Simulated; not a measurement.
**Polarisability and absorbance of two-dimensional MnH2S2 (model structure)**

A sheet has no bulk dielectric constant, so the results for MnH2S2 (model structure) are given per area. The structure is a model built here, which may or may not match a known phase.

Calculated with an electronic-structure code; DFT, PBE, plane-wave PAW, default files, scalar-relativistic, independent-particle optical response without local fields.

## 1. Starting point

The cell holds 5 atoms: 1 Mn, 2 S and 2 H. Its edges and angles: a = 3.935 Å, b = 3.935 Å, c = 33.477 Å, α = 90.0°, β = 90.0°, γ = 120.0°. All O replaced by S in a single layer of MnH2O2. Vacuum lies along c. The height across the vacuum is the one that the program set for its solve, not the one typed.

## 2. Relaxation

Spectra hang on bond lengths, so the cell is first brought to its minimum.

This step: DFT, PBE, plane-wave PAW, default files, scalar-relativistic, relaxation.

input.yaml reads:

```yaml
crystal:
  lattice:
    - [3.93513514, 0.0, 0.0]
    - [-1.96756757, 3.40792699, 0.0]
    - [0.0, 0.0, 19.99616]
  atoms:
    - { symbol: Mn, position: [0.0, 0.0, 0.5], spin: 4.0 }
    - { symbol: S, position: [0.33333333, 0.66666667, 0.43869214] }
    - { symbol: S, position: [0.66666667, 0.33333333, 0.56130786] }
    - { symbol: H, position: [0.33333333, 0.66666667, 0.37901192] }
    - { symbol: H, position: [0.66666667, 0.33333333, 0.62098808] }
  periodic: [true, true, false]
magnetization:
  spin_polarized: true
kpoints:
  mp_grid: { grid: [8, 8, 1] }
scf:
  occupations: { method: fermi_dirac, width: 0.05 }
hamiltonian:
  xc: pbe
  pseudopotentials: { kind: paw }
output:
  forces: true
  stress: true
relax:
  f_tol: 0.02
  max_steps: 50
  cell: {}
```

Command:

```
$ dft run input.yaml --threads 4 --pin off --max-ram 8192MiB --backend cpu --events-out ev --progress --plain --runs-dir out
```

Numbers of over 12 decimals in the logs are rounded to 6 here.

The program printed:

```text
Warning: crystal.periodic: the lattice vector that does not repeat stood 0.000° off the slab's normal, 19.996 Å along it as the deck builds it. The run solves the slab on a vector along the normal, 33.477 Å long, with every atom where it was (on the deck's vector they left 15.16 Å outside them, and the widest stretch free of ions among them is 1.23 Å). A fractional position that the run reports is one of the run's ce [...]
crystal.periodic: the lattice vector that does not repeat stood 0.000° off the slab's normal, 19.996 Å along it as the deck builds it. The run solves the slab on a vector along the normal, 33.477 Å long, with every atom where it was (on the deck's vector they left 15.16 Å outside them, and the widest stretch free of ions among them is 1.23 Å). A fractional position that the run reports is one of the run's cell, which [...]
Engine: dft, x86_64-unknown-linux-gnu
Pseudopotentials: kind: paw
Pseudopotential: Mn, paw, valence charge 15, recommended cutoff 420 eV (normal), Mn.paw
Pseudopotential: S, paw, valence charge 6, recommended cutoff 420 eV (normal), S.paw
Pseudopotential: H, paw, valence charge 1, recommended cutoff 420 eV (normal), H.paw
Functional definition: PBE
  parameter kappa = 0.804
  parameter beta = 0.066725
  exchange = pbe_x(kappa = kappa, mu = beta*pi^2/3)
  correlation = pbe_c(beta = beta)
Crystal: 5 atoms, lattice volume = 448.951 Å³
Basis set: ecut = 420 eV, 8871 PW (Γ), exchange–correlation on 54×54×450 points (8 copies of the dense FFT grid, shifted against one another)
Bands: 22, of which v1, the nominal top of the filled ones, is band 15 counted from 1 (14 counted from 0)
Symmetry: 12 space group operations
Space group: P-3m1 (ITA 164), of the structure as read, at distance tolerance 7.7e-5 Å
Magnetic group: BNS 164.85 (UNI 1315), of the structure as read, at distance tolerance 7.7e-5 Å
k-points: 10 of 64
Non-local potential: Mn, projectors of the file, l = 0: 3, l = 1: 2, l = 2: 3, l = 3: 1
Non-local potential: S, projectors of the file, l = 0: 2, l = 1: 2, l = 2: 2
Non-local potential: H, projectors of the file, l = 0: 2, l = 1: 1
PAW form: soft (Blöchl's): semilocal exchange-correlation on the pseudo side does not see the compensation charge
PAW one-centre angular grid: Mn, 590 points (default); XC on 64 Gauss nodes
PAW one-centre angular grid: S, 110 points (default); XC on 64 Gauss nodes
PAW one-centre angular grid: H, 110 points (default); XC on 64 Gauss nodes
Initial density: superposition of atomic densities (neutral atoms: chi_scale 0, normalization atom)
Starting moments: Σ|m| = 4 μB on 1 of 5 sites
Initial wavefunctions: pseudopotential atomic-orbital guess
Functional: x = pbe(κ = 0.804, μ = 0.219515), c = pbe(β = 0.066725)
SCF iter   1: F=—  HF=-5735.199695 eV  |F-HF|=—  |Δ(HF+E_count)|=         —  Δρ=2.16e-2 (↑2.16e-2 ↓1.72e-2)  dr2=2.86e0  dr2_m=8.22e-1  M=4.975 μB ∫|m|=4.975 μB  β_m=0.30  ethr=3.10e-3  ⟨swp⟩=12.8  Hψ=3474  notcnv=0
Mixer restart at iter 1: flushing history
preconditioner: auto → Resta (q_TF=auto, 1.728 Å⁻¹)  ε∞=1.7  [insulator: Δε(μ)=0.172 eV  Ē_g=9.883 eV  σ=0.050 eV  W_gap=0.70  n_scr=18 (ndim 8)  ℏωp=8.0 eV  f_vac=0.778  D(μ)=0.46/eV (n_scr^D=4)  ε∞_Penn≈1.7  vacuum switching on, ρ_ref=7.1e-3 e/Å³]
spin=Collinear: Resta preconditioning applied to the charge; magnetization (m = ρ↑ − ρ↓) channel mixes plain (no charge-response kernel on spin).
SCF iter   2: F=—  HF=-5734.907278 eV  |F-HF|=—  |Δ(HF+E_count)|=   2.92e-1  Δρ=1.46e-2 (↑1.46e-2 ↓1.16e-2)  dr2=1.09e0  dr2_m=3.92e-1  M=4.991 μB ∫|m|=4.991 μB  β_m=0.56  ethr=3.10e-3  ⟨swp⟩=3.6  Hψ=933  notcnv=0  defer=27
SCF iter   3: F=—  HF=-5734.964404 eV  |F-HF|=—  |Δ(HF+E_count)|=   5.71e-2  Δρ=2.01e-3 (↑9.92e-4 ↓2.01e-3)  dr2=3.22e-2  dr2_m=3.30e-3  M=5.000 μB ∫|m|=5.000 μB  β_m=0.56  ethr=3.10e-3  ⟨swp⟩=4.5  Hψ=1040  notcnv=0  defer=32
SCF iter   4: F=—  HF=-5734.960404 eV  |F-HF|=—  |Δ(HF+E_count)|=         —  Δρ=1.45e-3 (↑1.45e-3 ↓4.79e-4)  dr2=1.19e-2  dr2_m=2.02e-3  M=5.000 μB ∫|m|=5.000 μB  β_m=0.56  ethr=1.11e-4  ⟨swp⟩=4.1  Hψ=1175  notcnv=0  defer=34
SCF iter   5: F=—  HF=-5734.960554 eV  |F-HF|=—  |Δ(HF+E_count)|=   1.50e-4  Δρ=4.84e-4 (↑4.84e-4 ↓2.12e-4)  dr2=1.53e-3  dr2_m=1.17e-4  M=5.000 μB ∫|m|=5.000 μB  β_m=0.51  ethr=4.10e-5  ⟨swp⟩=3.0  Hψ=908  notcnv=0  defer=34
SCF iter   6: F=—  HF=-5734.960226 eV  |F-HF|=—  |Δ(HF+E_count)|=   3.28e-4  Δρ=1.15e-4 (↑1.15e-4 ↓9.26e-5)  dr2=9.22e-5  dr2_m=1.40e-5  M=5.000 μB ∫|m|=5.000 μB  β_m=0.64  ethr=5.28e-6  ⟨swp⟩=2.9  Hψ=887  notcnv=0  defer=34
SCF iter   7: F=—  HF=-5734.960320 eV  |F-HF|=—  |Δ(HF+E_count)|=   9.45e-5  Δρ=3.51e-5 (↑3.32e-5 ↓3.51e-5)  dr2=8.88e-6  dr2_m=2.31e-6  M=5.000 μB ∫|m|=5.000 μB  β_m=0.69  ethr=3.18e-7  ⟨swp⟩=2.4  Hψ=669  notcnv=0  defer=34
SCF iter   8: F=—  HF=-5734.960332 eV  |F-HF|=—  |Δ(HF+E_count)|=   1.17e-5  Δρ=1.31e-5 (↑1.31e-5 ↓1.04e-5)  dr2=1.02e-6  dr2_m=4.25e-7  M=5.000 μB ∫|m|=5.000 μB  β_m=0.73  ethr=3.06e-8  ⟨swp⟩=3.1  Hψ=782  notcnv=0  defer=34
SCF iter   9: F=—  HF=-5734.960333 eV  |F-HF|=—  |Δ(HF+E_count)|=   1.39e-6  Δρ=2.78e-6 (↑1.17e-6 ↓2.78e-6)  dr2=4.51e-8  dr2_m=1.27e-8  M=5.000 μB ∫|m|=5.000 μB  β_m=0.79  ethr=3.50e-9  ⟨swp⟩=2.5  Hψ=720  notcnv=0  defer=34
SCF iter  10: F=-5734.960333 eV  HF=-5734.960333 eV  |F-HF|=2.69e-10  |Δ(HF+E_count)|=   3.00e-8  Δρ=4.29e-7 (↑4.29e-7 ↓3.57e-7)  dr2=1.04e-9  dr2_m=4.40e-10  M=5.000 μB ∫|m|=5.000 μB  ethr=1.56e-10  ⟨swp⟩=2.7  Hψ=1688  notcnv=0
SCF 1 converged in 10 iterations: F = -5734.960333 eV  dr2 = 1.04e-9
  greatest PAW one-centre occupation: 1.003 electrons in one spin orbital (limit 2), on the Mn atom at site 0 (counted from 0), in its partial waves of l = 1
relax step   1: F+E_penalty+E_count = -5734.96033323 eV  Δ(F+E_penalty+E_count) = +0.000e0 eV  max|allowed force component| = 6.006e0 eV/Å  Δτ_max = 0.0000 Å  P = +0.614 N/m  Ω = 448.951 Å³  fix = [c, alpha, beta]  reactions: c +0.000 N/m  (10 SCF iters, dr2 threshold 1.00e-7 eV, accepted)
Crystal: 5 atoms, lattice volume = 450.047 Å³
Basis set: ecut = 420 eV, 8931 PW (Γ), exchange–correlation on 54×54×450 points (8 copies of the dense FFT grid, shifted against one another)
Initial density: handed on by an earlier stage of this run
Starting moments: Σ|m| = 4 μB on 1 of 5 sites; this step starts from the density that it was given
Initial wavefunctions: those handed on with the density
iter 1 solved again at ethr=3.61e-4 eV; its pass at ethr=3.10e-3 eV (dr2=1.05e-1 eV) is discarded
[...]
relax step   5: F+E_penalty+E_count = -5735.79844727 eV  Δ(F+E_penalty+E_count) = -4.363e-4 eV  max|allowed force component| = 4.619e-2 eV/Å  Δτ_max = 0.0119 Å  P = +0.038 N/m  Ω = 457.377 Å³  energy of the carried Pulay correction = -8.655e-4 eV  fix = [c, alpha, beta]  reactions: c +0.000 N/m  (6 SCF iters, dr2 threshold 5.00e-7 eV, accepted)
[...]
relax step   6: F+E_penalty+E_count = -5735.79853056 eV  Δ(F+E_penalty+E_count) = -8.329e-5 eV  max|allowed force component| = 1.280e-3 eV/Å  Δτ_max = 0.0025 Å  P = +0.013 N/m  Ω = 457.372 Å³  energy of the carried Pulay correction = -8.650e-4 eV  fix = [c, alpha, beta]  reactions: c +0.000 N/m  (5 SCF iters, dr2 threshold 1.33e-7 eV, accepted)
Initial wavefunctions: pseudopotential atomic-orbital guess (no wavefunctions were taken with the density)
iter 1 solved again at ethr=5.99e-7 eV; its pass at ethr=3.10e-3 eV (dr2=1.74e-4 eV) is discarded
SCF iter   1: F=—  HF=-5735.798503 eV  |F-HF|=—  |Δ(HF+E_count)|=         —  Δρ=1.75e-5 (↑1.72e-5 ↓1.75e-5)  dr2=2.66e-7  dr2_m=5.73e-8  M=5.000 μB ∫|m|=5.000 μB  β_m=0.65  ethr=5.99e-7  ⟨swp⟩=4.5  Hψ=4596  notcnv=0
eigensolver tolerance schedule: the retry pair's looser diagonalisation over-reported the residual by 650.86 of it (diagonalisation noise at 0.14 of the residual, at the tolerance the schedule requests for it); recorded, not acted on — ethr = c·dr2/N_el stays at c = 1.0e-1
preconditioner: auto → Resta (q_TF=auto, 1.723 Å⁻¹)  ε∞=1.8  [insulator: Δε(μ)=0.805 eV  Ē_g=8.931 eV  σ=0.050 eV  W_gap=1.00  n_scr=18 (ndim 8)  ℏωp=8.0 eV  f_vac=0.793  D(μ)=0.00/eV (n_scr^D=0)  ε∞_Penn≈1.8  vacuum switching on, ρ_ref=5.8e-3 e/Å³]
spin=Collinear: Resta preconditioning applied to the charge; magnetization (m = ρ↑ − ρ↓) channel mixes plain (no charge-response kernel on spin).
SCF iter   2: F=—  HF=-5735.799069 eV  |F-HF|=—  |Δ(HF+E_count)|=   5.67e-4  Δρ=6.45e-6 (↑6.45e-6 ↓6.32e-6)  dr2=3.51e-8  dr2_m=1.78e-8  M=5.000 μB ∫|m|=5.000 μB  β_m=0.63  ethr=9.19e-10  ⟨swp⟩=3.5  Hψ=1005  notcnv=0
SCF iter   3: F=—  HF=-5735.799233 eV  |F-HF|=—  |Δ(HF+E_count)|=   1.63e-4  Δρ=1.41e-6 (↑6.58e-7 ↓1.41e-6)  dr2=1.11e-8  dr2_m=2.15e-9  M=5.000 μB ∫|m|=5.000 μB  β_m=0.80  ethr=1.21e-10  ⟨swp⟩=2.8  Hψ=787  notcnv=0
SCF iter   4: F=—  HF=-5735.799238 eV  |F-HF|=—  |Δ(HF+E_count)|=   4.95e-6  Δρ=1.48e-6 (↑1.48e-6 ↓5.18e-7)  dr2=3.59e-9  dr2_m=3.59e-9  M=5.000 μB ∫|m|=5.000 μB  β_m=0.80  ethr=3.82e-11  ⟨swp⟩=2.5  Hψ=773  notcnv=0
SCF iter   5: F=—  HF=-5735.799238 eV  |F-HF|=—  |Δ(HF+E_count)|=   6.33e-7  Δρ=3.06e-7 (↑3.06e-7 ↓2.08e-7)  dr2=1.74e-10  dr2_m=2.06e-10  M=5.000 μB ∫|m|=5.000 μB  β_m=0.85  ethr=1.24e-11  ⟨swp⟩=2.3  Hψ=769  notcnv=0
SCF iter   6: F=—  HF=-5735.799242 eV  |F-HF|=—  |Δ(HF+E_count)|=   4.17e-6  Δρ=8.62e-8 (↑8.62e-8 ↓5.08e-8)  dr2=1.29e-10  dr2_m=2.86e-12  M=5.000 μB ∫|m|=5.000 μB  β_m=0.85  ethr=1.00e-12  ⟨swp⟩=3.8  Hψ=945  notcnv=0
SCF iter   7: F=—  HF=-5735.799242 eV  |F-HF|=—  |Δ(HF+E_count)|=   5.63e-8  Δρ=1.59e-8 (↑1.59e-8 ↓1.28e-8)  dr2=4.92e-12  dr2_m=3.06e-13  M=5.000 μB ∫|m|=5.000 μB  β_m=0.86  ethr=1.00e-12  ⟨swp⟩=2.0  Hψ=584  notcnv=0
iter 8 met the thresholds in force, and the SCF goes on: an eigenvalue changes by 1.53 meV, over its tolerance of 0.05 meV (output.eigenvalues, Limitations)
SCF iter   8: F=-5735.799242 eV  HF=-5735.799242 eV  |F-HF|=1.25e-9  |Δ(HF+E_count)|=   1.26e-9  Δρ=8.50e-9 (↑8.50e-9 ↓6.73e-9)  dr2=1.38e-12  dr2_m=6.70e-14  M=5.000 μB ∫|m|=5.000 μB  β_m=0.77  ethr=1.00e-12  ⟨swp⟩=5.5  Hψ=1970  notcnv=0
iter 9 met the thresholds in force, and the SCF goes on: an eigenvalue changes by 0.18 meV, over its tolerance of 0.05 meV (output.eigenvalues, Limitations)
SCF iter   9: F=-5735.799242 eV  HF=-5735.799242 eV  |F-HF|=1.96e-10  |Δ(HF+E_count)|=   1.10e-9  Δρ=3.34e-9 (↑3.34e-9 ↓2.92e-9)  dr2=1.93e-13  dr2_m=1.12e-14  M=5.000 μB ∫|m|=5.000 μB  β_m=1.00  ethr=1.00e-12  ⟨swp⟩=3.8  Hψ=1561  notcnv=0
Mixer restart at iter 9: flushing history
SCF iter  10: F=-5735.799242 eV  HF=-5735.799242 eV  |F-HF|=1.82e-12  |Δ(HF+E_count)|=  1.75e-10  Δρ=5.77e-9 (↑5.77e-9 ↓3.66e-9)  dr2=5.91e-13  dr2_m=8.20e-15  M=5.000 μB ∫|m|=5.000 μB  ethr=1.00e-12  ⟨swp⟩=4.0  Hψ=1677  notcnv=0
SCF 7 converged in 10 iterations: F = -5735.799242 eV  dr2 = 5.91e-13
relax step   7: F+E_penalty+E_count = -5735.79924236 eV  Δ(F+E_penalty+E_count) = -7.118e-4 eV  max|allowed force component| = 1.636e-3 eV/Å  Δτ_max = 0.0000 Å  P = +0.006 N/m  Ω = 457.372 Å³  fix = [c, alpha, beta]  reactions: c +0.000 N/m  stress off target by 5.75e-3 N/m on what of the cell is left free  SCF on the basis re-selected at this cell (its energy is not comparable with the rows above)  (10 SCF iters)
basis re-selected at this cell: Δ(F+E_penalty+E_count) = -7.118e-4 eV, ΔP = -0.007 N/m vs the last step (what re-selecting the basis moved, of the pressure what is left beyond the Pulay correction that the steps carried, after the strain that the cell walked since its last selection, with what the two solves' SCF thresholds leave and, on support functions, any second-order correction that the steps lacked; it is no m [...]
SCF converged after 10 iterations
an eigenvalue changed by more than its tolerance at an iteration that met the thresholds in force, so the SCF went on 2 times, its first undamped step at iteration 9: the last check found none over its tolerance
Magnetization: 4.9999 μB (17.0000 up, 12.0000 down)
Absolute magnetization: 5.0004 μB (∫|ρ↑−ρ↓|, with the PAW one-centre terms)
Spin contamination: 0.0085 ħ² per cell (⟨S²⟩ above its minimum at these occupations)
Per-site moments (μB) at R_I (Å): [(4.322434, 1.072615), (0.024927, 0.558464), (0.024927, 0.558464), (0.00989057, 0.558464), (0.00989057, 0.558464)]
Free energy (F): -5735.799242 eV
Harris-Foulkes:  -5735.799242 eV  (|F-HF|=1.82e-12)
Internal energy: -5735.799209 eV  (E = F + TS)
E sigma→0 (E₀):  -5735.799226 eV
Entropy (-TS):   -0.000033 eV (-0.007 meV/atom)
Fermi energy:    -3.130905 eV
--- Per-component energies (eV) ---
  E_band       = -663.179150
  E_kinetic    = 538.162145
  E_local      = -42381.978384  (includes V_loc(G=0)·N_el)
  E_nonlocal   = 313.109622
  E_hartree    = 20763.196188
  E_xc         = -321.762896
  E_vxc        = -337.914276  (∫ρ·V_xc dr)
  E_paw        = -2509.157212  (= ΣΔE_a)
  E_vpaw       = -320.948258  (= ΣTr[D̂ρ^β])
  E_aug_tail   = -0.002409  (compensation charges beyond the density's cutoff)
  E_ewald      = 17862.633738
  E_smearing   = -0.000033  (= −TS)
  E_closure    = 0.000000  (closes the sum)
  Σ components = -5735.799242   (vs F -5735.799242, Δ=0.00e0)
--- Forces (eV/Å), atoms counted from 1 ---
  atom   1  Mn     0.00000000    -0.00000000     0.00000000
  atom   2  S     -0.00000000     0.00000000    -0.00163638
  atom   3  S      0.00000000    -0.00000000     0.00163638
  atom   4  H      0.00000000    -0.00000000     0.00065936
  atom   5  H     -0.00000000     0.00000000    -0.00065936
  max |Σ_I F_I| component: 6.94e-18 eV/Å
--- 2D stress c σ (N/m, compression-positive) ---
        0.005752       0.000000      -0.000000
        0.000000       0.005752      -0.000000
       -0.000000      -0.000000       0.000000
  P = ½ c Tr σ = 0.0058 N/m
--- Relaxed structure (6 steps of the walk, 6 accepted, 1 SCFs on fresh bases) ---
  F+E_penalty+E_count = -5735.79924236 eV   max|allowed force component| = 1.636e-3 eV/Å   (the final SCF, on the basis selected at the relaxed cell)
  cell:  # Å, volume = 457.3720 Å³
    - [3.971870, 0.0, 0]
    - [-1.985935, 3.439740, 0]
    - [0, 0, 33.477188]
  atoms:
    - { symbol: Mn, position: [0, 0, 0.298654] }
    - { symbol: S, position: [0.333333, 0.666667, 0.262034] }
    - { symbol: S, position: [0.666667, 0.333333, 0.335273] }
    - { symbol: H, position: [0.333333, 0.666667, 0.221593] }
    - { symbol: H, position: [0.666667, 0.333333, 0.375714] }
```

The job ended after 16 s (4 threads of Intel Xeon 6975P-C (Granite Rapids), shared host; peak memory 1.1 GiB; 53 s of CPU time).

With the open boundary the program solves in a cell lengthened to 33.5 Å along the normal; volumes below are of that cell.

The steps of the relaxation:

```csv
step,energy less that of the first step (eV),largest force component (eV/Å),volume (Å³)
1,0.0000,6.0061,448.95
2,-0.6611,2.4779,450.05
3,-0.8128,0.6090,459.19
4,-0.8377,0.1022,456.61
5,-0.8381,0.0462,457.38
6,-0.8382,0.0013,457.37
7*,-0.8389,0.0016,457.37
```

Relaxation steps marked * repeat the geometry before them on a plane-wave basis chosen anew for their cell, so energy and pressure can jump there.

Forces are held to the 12 operations that the run works with; a distortion that breaks them can't arise in this run.

```csv
cell as run,before,after,change
a (Å),3.935,3.972,+0.9 %
b (Å),3.935,3.972,+0.9 %
```

The atoms that moved most (Å, along periodic axes as changes of fractional coordinates times the final cell, across vacuum about the mean position):

```csv
atom,dx,dy,dz,length
H4,0.000,0.000,-0.160,0.160
H5,0.000,0.000,0.160,0.160
```

Final coordinates:

```cif
data_structure
_symmetry_space_group_name_H-M 'P 1'
_symmetry_Int_Tables_number 1
_cell_length_a 3.9719
_cell_length_b 3.9719
_cell_length_c 33.4772
_cell_angle_alpha 90.000
_cell_angle_beta 90.000
_cell_angle_gamma 120.000
_cell_volume 457.37
loop_
_atom_site_label
_atom_site_type_symbol
_atom_site_fract_x
_atom_site_fract_y
_atom_site_fract_z
_atom_site_occupancy
Mn1 Mn 0.00000 0.00000 0.29865 1
S2 S 0.33333 0.66667 0.26203 1
S3 S 0.66667 0.33333 0.33527 1
H4 H 0.33333 0.66667 0.22159 1
H5 H 0.66667 0.33333 0.37571 1
```

The relaxation ends with a largest force component of 0.0016 eV/Å.

(Part 1 of 2 ends here.)

[Logs are printed without paths, hosts, clocks, repeated set-up lines and the standing remarks that a program may print on its own settings, such as how far it seeks lower states.]

[Hosts, paths, dates, database ids (printed as entryN), source tags and the programs' standing remarks are cut or masked in the printed files.]
